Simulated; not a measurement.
# Charge state 0 of Ba_Ga in GaN (F-43m), part 2 of 2

Aim: the structure, spin and electronic states of Ba_Ga in GaN (F-43m) with charge 0. The model is a cell of 54 host atoms with 1 Ga taken out and 1 Ba put in.

Plane-wave PAW DFT, r2SCAN; relaxation and single points of a defect supercell.

So far: The starting structure; Relaxation, r2SCAN.

## 3. Single point on the relaxed structure

Level of this step: plane-wave PAW DFT, r2SCAN; single point of a neutral defect supercell on the structure relaxed with r2SCAN; PAW set soft_1.

This run also reports how far each state near the gap is spread, and the spin density at the nuclei.

Input file q0_M1.point/input.yaml:

```yaml
crystal:
  checkpoint: "../q0_M1.relax.run"
  host: checkpoint
basis:
  ecutwfc: 500
  xc_grid: 2
hamiltonian:
  xc: r2scan
  pseudopotentials: { kind: paw, paw: { folder: soft_1 } }
kpoints:
  mp_grid: { grid: [2, 2, 2], shift: [0.5, 0.5, 0.5] }
magnetization:
  spin_polarized: true
  initial_magnetization: 1
  spin_locking: { lock_magnetization: hard }
scf:
  occupations: { method: fixed }
  max_iter: 100
output:
  forces: true
  eigenvalues: true
  charged_corrections:
    epsilon: 6.0
    static_epsilon: 10.56
    defect_position: [0.333333, 0.666667, 0.666667]
  eigenstates: { localisation: true }
  populations: true
  efg: {}
  band_densities: [{ bands: [v1, v1] }, { bands: [c1, c1] }]
  write_density: true
  write_potential: true
  volumetric_format: npy
checkpoint:
  read: "../q0_M1.relax.run"
  write: "../q0_M1.point.run"
  compress: false
  write_wavefunctions: false
  write_every: 100000
```

Launch:

```
$ dft run input.yaml --threads 4 --pin off --max-ram 15073MiB --backend cpu --events-out ev --progress --plain --runs-dir out
```

Numbers of over 12 decimals in the logs are rounded to 6 here.

Log:

```text
[...]
crystal.checkpoint: the structure is that of <dir>, a `relax` run, at its step 9: its result, under r2scan at a charge of 0 e; 54 atoms read, 0 with a starting moment; crystal.structure_sha256 for this input is
Ba: output.efg is read without spin–orbit coupling, which moves field gradients at and beside such atoms by some per cent and up to a factor of two; PAW files take it under magnetization.noncollinear and magnetization.spin_orbit
[...]
Crystal: 54 atoms, lattice volume = 614.353 Å³
Basis set: ecut = 500 eV, 15593 PW (Γ), exchange–correlation on 144×144×144 points (8 copies of the dense FFT grid, shifted against one another)
Bands: 296, of which v1, the nominal top of the filled ones, is band 242 counted from 1 (241 counted from 0)
Symmetry: 1 space group operations
[...]
k-points: 4 of 8 (time reversal used)
[...]
Stability of the state it starts from, as read at its close in the collinear treatment: not read, because the mixer in use, unlike msr1, does not test its closes by its own steps (another_mixer); its run was given moments
Starting moments: Σ|m| = 1 μB on 54 of 54 sites; this step starts from the density that it was given
[...]
SCF iter   1: F=—  HF=-114930.956788 eV  |F-HF|=—  |Δ(HF+E_count)|=         —  Δρ=1.47e-6 (↑1.44e-6 ↓1.47e-6)  dr2=3.23e-8  dr2_τ=2.27e-10  dr2_m=8.48e-11  M=1.000 μB ∫|m|=1.186 μB  β_m=1.20  ethr=2.12e-11  ⟨swp⟩=3.0  Hψ=5842  notcnv=0
[...]
SCF iter   2: F=-114930.956788 eV  HF=-114930.956788 eV  |F-HF|=1.07e-8  |Δ(HF+E_count)|=   1.02e-8  Δρ=1.13e-6 (↑1.12e-6 ↓1.13e-6)  dr2=2.00e-8  dr2_τ=1.30e-10  dr2_m=1.08e-11  M=1.000 μB ∫|m|=1.186 μB  ethr=6.69e-12  ⟨swp⟩=6.0  Hψ=10529  notcnv=0
SCF 1 converged in 2 iterations: F = -114930.956788 eV  dr2 = 2.00e-8
[...]
this state was not tested for a lower state beside it, because the mixer in use, unlike msr1, does not test its closes by its own steps (another_mixer; see scf.mixing.algorithm and scf.lower_state_search)
SCF converged after 2 iterations
Magnetization: 1.0000 μB (242.0000 up, 241.0000 down)
Absolute magnetization: 1.1881 μB (∫|ρ↑−ρ↓|, with the PAW one-centre terms)
[...]
Per-site moments (μB) at R_I (Å): [(-1.0540259641902703e-5, 0.803705), (-0.000314083, 0.802714), (-1.2940817140444142e-5, 0.803581), [... 51 left out ...]
Free energy (F): -114930.956788 eV
[...]
Internal energy: -114930.956788 eV  (E = F + TS)
E sigma→0 (E₀):  -114930.956788 eV
Fermi energy:    10.434471 (↑ 10.396944, ↓ 10.434471) eV
[...]
--- Forces (eV/Å), atoms counted from 1 ---
  atom   1  Ga     0.00123563    -0.00123176     0.00138208
  atom   2  N      0.00079099     0.00116247    -0.00037223
  [... 2 atoms left out ...]
  atom   5  Ga    -0.00192856    -0.00362257     0.00113315
  [... 12 atoms left out ...]
  atom  18  N     -0.00782517    -0.00398513     0.00070049
  [... 2 atoms left out ...]
  atom  21  Ga    -0.00376159    -0.00097991    -0.00106916
  [... 1 atom left out ...]
  atom  23  Ga     0.00088357    -0.00352280     0.00490330
  [... 6 atoms left out ...]
  atom  30  N      0.00313010     0.00270356    -0.00271052
  [... 2 atoms left out ...]
  atom  33  Ga     0.00143708     0.00307502     0.00322279
  atom  34  N      0.00146112    -0.00272531    -0.00224484
  atom  35  Ba    -0.00190353    -0.00420698     0.00361249
  atom  36  N     -0.00305285     0.00485291     0.00342247
  [... 14 atoms left out ...]
  atom  51  Ga    -0.00017291    -0.00215577    -0.00044994
  [... 3 atoms left out ...]
  max |Σ_I F_I| component: 7.09e-3 eV/Å
--- PAW observables at the nuclei: V_zz in 10²¹ V/m², potentials from the cell's mean, atoms counted from 1 ---
  [... 8 lines on atoms farther from the defect left out ...]
  atom   5  Ga V_zz =    -4.028245   η = 0.6286   by run symmetry: allowed
            electrostatic potential = -4135.985629 V   contact ρ = 191345.395113 e/Å³   contact ρ_s (e/Å³): all electrons -0.043327, valence -0.043983
  [... 24 lines on atoms farther from the defect left out ...]
  atom  18  N  V_zz =    -6.194948   η = 0.0109   by run symmetry: allowed
[...]
atom  21  Ga V_zz =    -4.022387   η = 0.6280   by run symmetry: allowed
[...]
atom  23  Ga V_zz =    -4.035294   η = 0.5743   by run symmetry: allowed
[...]
atom  30  N  V_zz =    +2.646881   η = 0.0031   by run symmetry: allowed
[...]
atom  33  Ga V_zz =    +3.801625   η = 0.3907   by run symmetry: allowed
[...]
atom  34  N  V_zz =    -6.203308   η = 0.0108   by run symmetry: allowed
[...]
atom  35  Ba V_zz =    +8.811224   η = 0.0695   by run symmetry: allowed
[...]
atom  36  N  V_zz =    -5.876810   η = 0.0027   by run symmetry: allowed
[...]
atom  51  Ga V_zz =    +3.882714   η = 0.3483   by run symmetry: allowed
[...]
--- Band table (eV; the first three rows and the last of 8) ---
[...]
[... further k-points left out ...]
--- Löwdin populations: 54 sites ---
  site symbol       q [e]    m [muB]
     0     Ga     12.1635    -0.0000
     1      N      5.8051    -0.0004
  [... 2 atoms left out ...]
     4     Ga     12.1987    -0.0025
  [... 12 atoms left out ...]
    17      N      5.9821     0.0641
  [... 2 atoms left out ...]
    20     Ga     12.1986    -0.0025
  [... 1 atom left out ...]
    22     Ga     12.1986    -0.0035
  [... 6 atoms left out ...]
    29      N      5.7814     0.6357
  [... 2 atoms left out ...]
    32     Ga     12.2121    -0.0013
    33      N      5.9824     0.0626
    34     Ba      7.8167     0.0590
    35      N      5.9769     0.0854
  [... 14 atoms left out ...]
    50     Ga     12.2137    -0.0015
  [... 3 atoms left out ...]
  spilling = 0.002356 (of n_electrons = 483.000000)
--- Band densities, each state counted as filled ---
  window                                       electrons  max residual (eV)  cut levels
  bands: [v1, v1]                    1.000000 + 1.000000             2.4e-5           0
  bands: [c1, c1]                    1.000000 + 1.000000             1.5e-5           0
```

Wall time 2.2 min (4 threads of Arm Neoverse V2, shared host); peak memory 4.8 GiB.

States next to the filling edge at the first k-point, on the run's own zero (eigenstates.tsv). The participation number counts the atoms that a state is spread over, of 54; bands count from 0.

| spin | band | energy (eV) | occupation | participation | largest share on | share |
| --- | --- | --- | --- | --- | --- | --- |
| down | 235 | 9.261 | 1.00 | 32.5 | N36 | 0.06 |
| down | 236 | 9.437 | 1.00 | 7.3 | N18 | 0.22 |
| down | 237 | 9.606 | 1.00 | 31.8 | N36 | 0.05 |
| down | 238 | 9.668 | 1.00 | 35.0 | N36 | 0.05 |
| down | 239 | 10.206 | 1.00 | 6.5 | N34 | 0.26 |
| down | 240 | 10.261 | 1.00 | 4.6 | N36 | 0.44 |
| down | 241 | 11.006 | 0.00 | 4.3 | N30 | 0.45 |
| down | 242 | 12.686 | 0.00 | 51.7 | N8 | 0.02 |
| down | 243 | 14.227 | 0.00 | 48.4 | Ba35 | 0.04 |
| down | 244 | 14.415 | 0.00 | 48.6 | Ga23 | 0.04 |
| down | 245 | 14.446 | 0.00 | 47.3 | Ga11 | 0.03 |
| up | 236 | 9.220 | 1.00 | 32.1 | N16 | 0.06 |
| up | 237 | 9.580 | 1.00 | 30.9 | N6 | 0.05 |
| up | 238 | 9.610 | 1.00 | 32.6 | N18 | 0.05 |
| up | 239 | 9.871 | 1.00 | 8.5 | N36 | 0.28 |
| up | 240 | 10.088 | 1.00 | 7.0 | N18 | 0.25 |
| up | 241 | 10.225 | 1.00 | 7.4 | N36 | 0.28 |
| up | 242 | 12.663 | 0.00 | 51.7 | N8 | 0.03 |
| up | 243 | 14.209 | 0.00 | 48.1 | Ba35 | 0.04 |
| up | 244 | 14.394 | 0.00 | 48.3 | Ga23 | 0.04 |
| up | 245 | 14.442 | 0.00 | 47.1 | Ga47 | 0.03 |
| up | 246 | 14.457 | 0.00 | 48.6 | N10 | 0.03 |

Under r2SCAN at the first k-point of a 2×2×2 shifted mesh, the highest filled state is spin down, spread over 5 of 54 atoms, and the lowest empty one, 0.74 eV above it, is spin down, spread over 4 of 54 atoms.

Valence electrons by atom (Löwdin), nearest atoms first, with the excess over far atoms of the same element, which can also hold differences between inequivalent host sites (the log counts sites from 0):

| atom | distance from the centre (Å) | electrons | excess |
| --- | --- | --- | --- |
| Ba35 | 0.24 | 7.817 | - |
| N34 | 2.26 | 5.982 | 0.177 |
| N18 | 2.27 | 5.982 | 0.176 |
| N36 | 2.29 | 5.977 | 0.171 |
| N30 | 2.56 | 5.781 | -0.024 |
| Ga21 | 3.20 | 12.199 | 0.040 |
| Ga5 | 3.21 | 12.199 | 0.040 |
| Ga33 | 3.21 | 12.212 | 0.053 |

The largest moments in the atoms' spheres: N30 0.47, N36 0.06, Ba35 0.06, N18 0.05, N34 0.05, N24 0.04 μB.

Isotropic hyperfine couplings from the contact spin densities (Fermi contact term with core polarisation, no dipolar part), the largest:

| atom | isotope | distance from the centre (Å) | contact spin density (e/Å³) | A (MHz) |
| --- | --- | --- | --- | --- |
| Ga29 | 69Ga | 3.31 | -0.343 | -54.7 |
| Ga25 | 69Ga | 3.31 | -0.338 | -53.9 |
| Ga47 | 69Ga | 3.31 | -0.338 | -53.9 |
| N30 | 14N | 2.56 | 0.748 | 35.8 |
| Ba35 | 137Ba | 0.24 | -0.312 | -23.1 |
| Ga53 | 69Ga | 3.22 | -0.0956 | -15.2 |
| Ga31 | 69Ga | 3.23 | -0.0956 | -15.2 |
| Ga13 | 69Ga | 3.22 | -0.0773 | -12.3 |
| Ga51 | 69Ga | 3.21 | -0.0756 | -12.1 |
| Ga17 | 69Ga | 3.22 | -0.0743 | -11.8 |

Spin density in the ac plane at fractional y = 0.667, through the centre, with atoms of Ga and Ba within 0.45 Å of it.

Ten even steps from '0' (-0.29 × 1e-2 e/Å³) to '9' (1.44 × 1e-2 e/Å³), each cell a mean:
```
321111112321111111111111111
111111111111221111111111121
211111112111232111111111223
322322112332233211111111123
333542101256423211122221122
223663000037831111122222111
111353027402552112111221112
421232028950132113421111113
321122104872012112321111112
111112210110011111111111111
111111222100111111111111111
111111122344422111111111111
111111111246642111111111111
111111111123432111111111111
111111112111221112111111111
111111113411343213321111111
111111112321233211321111111
111111111111122211111111111
111111111111111111111111111
111111111112211111122111111
111111111122221111122211111
111111111112221111112221111
211111112212221111111222112
411111113421111111111111113
```
Columns run along a (9.5 Å), rows up along c (9.5 Å). Atoms in or near the plane, at fractional coordinates: Ga at (0.99, 0.00), Ga at (0.00, 0.33), Ga at (0.99, 0.67), Ga at (0.33, 0.00), Ga at (0.33, 0.33), Ba at (0.34, 0.68), Ga at (0.67, 0.00), Ga at (0.67, 0.33), Ga at (0.67, 0.67).

Valence density in the ac plane at fractional y = 0.667, through the centre, with atoms of Ga and Ba within 0.45 Å of it. It is the smooth field of the valence electrons, not physical close to the nuclei.

Ten steps, logarithmic in the rise over the least value, from '_' (0 e/Å³) to '@' (37 e/Å³), each cell a mean:
```
%%**::________..++%%##--..______::**%%##--..______::**
----::__________..----::..________..----::..________..
......____________........__________........__________
........____________........________....::....________
..::::..................::::..______..::::::::..______
....::......::----::......::....::::....::::::....::::
++::........::--::--::........::==**++--::::::..::++**
@@**::____..::--::::::::..____..==%%@@##::........++@@
%%**--______..::--::::--::______..++%%##--..______::**
----::________..::------::________..----::..________..
........________....::::..__________........__________
....::..____________......__________....::....________
..::::::....________........________..::::::....______
....::::::..............::::............::::::....::::
++::..::::..::==**++::..::::..::==**++::..::::..::==**
@@**::........==%%@@**::........==%%@@**::........==@@
%%##--..______::**@@##--..______::**@@##--..______::**
----::..________..====::..________..====::..________..
........__________........__________........__________
....::....________....::....________....::....________
..::::::....______..::::::::..______..::::::::..______
....::::::....::::....::::::....::::....::::::....::::
++::..::::..::==##**--::::::..::==**++::..::::..::++##
@@**::........==%%@@**::........==@@@@**::........++@@
```
Columns run along a (9.5 Å), rows up along c (9.5 Å). Atoms in or near the plane, at fractional coordinates: Ga at (0.99, 0.00), Ga at (0.00, 0.33), Ga at (0.99, 0.67), Ga at (0.33, 0.00), Ga at (0.33, 0.33), Ba at (0.34, 0.68), Ga at (0.67, 0.00), Ga at (0.67, 0.33), Ga at (0.67, 0.67).

Electrostatic potential energy in the ac plane at fractional y = 0.667, through the centre, with atoms of Ga and Ba within 0.45 Å of it. With pseudopotentials it is smooth inside the atoms' cores, unlike the true potential.

Ten even steps from '_' (-14 eV) to '@' (51 eV), each cell a mean:
```
@@##--::------::++@@%%--::------::**@@%%--::------::**
----::::--------::--==::::--==----::====::::--==----::
::::::--------------::::----====----::::::----======--
----------------------------====--==----------========
------------::::::----------------------::::----------
::--------::________::--------::::::::--::..::--::::::
++::------::__________::------::==##**--::------::++%%
@@**::------..__________::----::==@@@@##--------::++@@
@@##--::----::__________..------::++@@%%==::------::**
====::::------::________..--------::--==::::--------::
::::::------------......::------------::::------==----
--------====----------------------==------------------
----::::--------------------------------::::----------
::--::::::--::::::::----------::::::::--::::::--::::::
++::--------::==##++::--------::==##++::--------::++##
@@**::------::++@@@@**::------::==@@@@**::------::++@@
@@%%--::------::**@@%%--::--==--::**@@%%--::------::**
--==::::--------::==++--::--==----::==++--::--------::
::::::------==----::::::----======--::::::------==----
----------------------------==----==------------------
----::::------::------::::--------------::::------::--
::--::::::--::::::::--::..::--::::::::--::..::--::::::
++::--------::++%%**--::------::++##++::--------::++%%
@@**::------::==@@@@##::------::++@@@@**::------::++@@
```
Columns run along a (9.5 Å; values clipped at the 3rd and 97th percentile), rows up along c (9.5 Å). Atoms in or near the plane, at fractional coordinates: Ga at (0.99, 0.00), Ga at (0.00, 0.33), Ga at (0.99, 0.67), Ga at (0.33, 0.00), Ga at (0.33, 0.33), Ba at (0.34, 0.68), Ga at (0.67, 0.00), Ga at (0.67, 0.33), Ga at (0.67, 0.67).

From the caveats of place-levels on the r2SCAN run of this state at a 2×2×2 shifted mesh, each cut to its opening words:

- charge 0 (1 μB): its alignment with the host at atomic sites is doubtful: the mean over the far sites moves by +0.2304 eV from their farther parts to their nearer, more than [...]
- charge 0 (1 μB): flagged: stability check not made

## 4. What came out

* charge: 0
* total moment: 1.00 μB, locked in the input
* energy gained in the first finished relaxation of this state as set up: 8.20 eV, from the randomly displaced start
* largest displacement from the ideal sites: 0.61 Å
* neighbours of Ba35: N 2.32, N 2.36, N 2.37, N 2.37, Ga 3.12, Ga 3.12, Ga 3.13 Å
* move of Ba35 off its site: 0.23 Å
* highest filled state at the first k-point: spin down, spread over 5 of 54 atoms
* lowest empty state at the first k-point: 0.74 eV above it, spin down, spread over 4 of 54 atoms
* largest moment in an atom's sphere: 0.47 μB on N30
* largest contact hyperfine coupling: -55 MHz (69Ga, Ga29)

What this shows: At charge 0 the cell relaxes by 8.20 eV from its start (a figure that depends in part on that start) in its first finished relaxation; after the last one (r2SCAN) atoms stand up to 0.61 Å from the ideal sites; at the first k-point the highest filled state is spread over 5 of 54 atoms and the lowest empty one lies 0.74 eV above it. place-levels (r2SCAN) holds charge 0 at 1 μB, and puts (+1/0) at 0.44 eV and (0/−1) at 1.17 eV above the valence top, with a gap of 2.17 eV. The energy fell by 8.197 eV from the randomly displaced start; against the sites as typed, N30 ends farthest off, by 0.61 Å, once the mean shift is taken out. Keep in mind: r2SCAN makes the gap too small and tends to spread out bound carriers; spin–orbit coupling, which can matter with heavy atoms, is left out.

[Logs are printed without paths, hosts, clocks, repeated set-up lines and the standing remarks that a program may print on its own settings, such as how far it seeks lower states.]

[Hosts, paths, dates, database ids (printed as entryN), source tags and the programs' standing remarks are cut or masked in the printed files.]

[A defect's name tells the site on which it was built; relaxed atoms can leave that site.]

[For some hosts the program warned that the k-mesh of the response run may be too coarse for force constants and the static dielectric constant; such warnings are not shown here.]
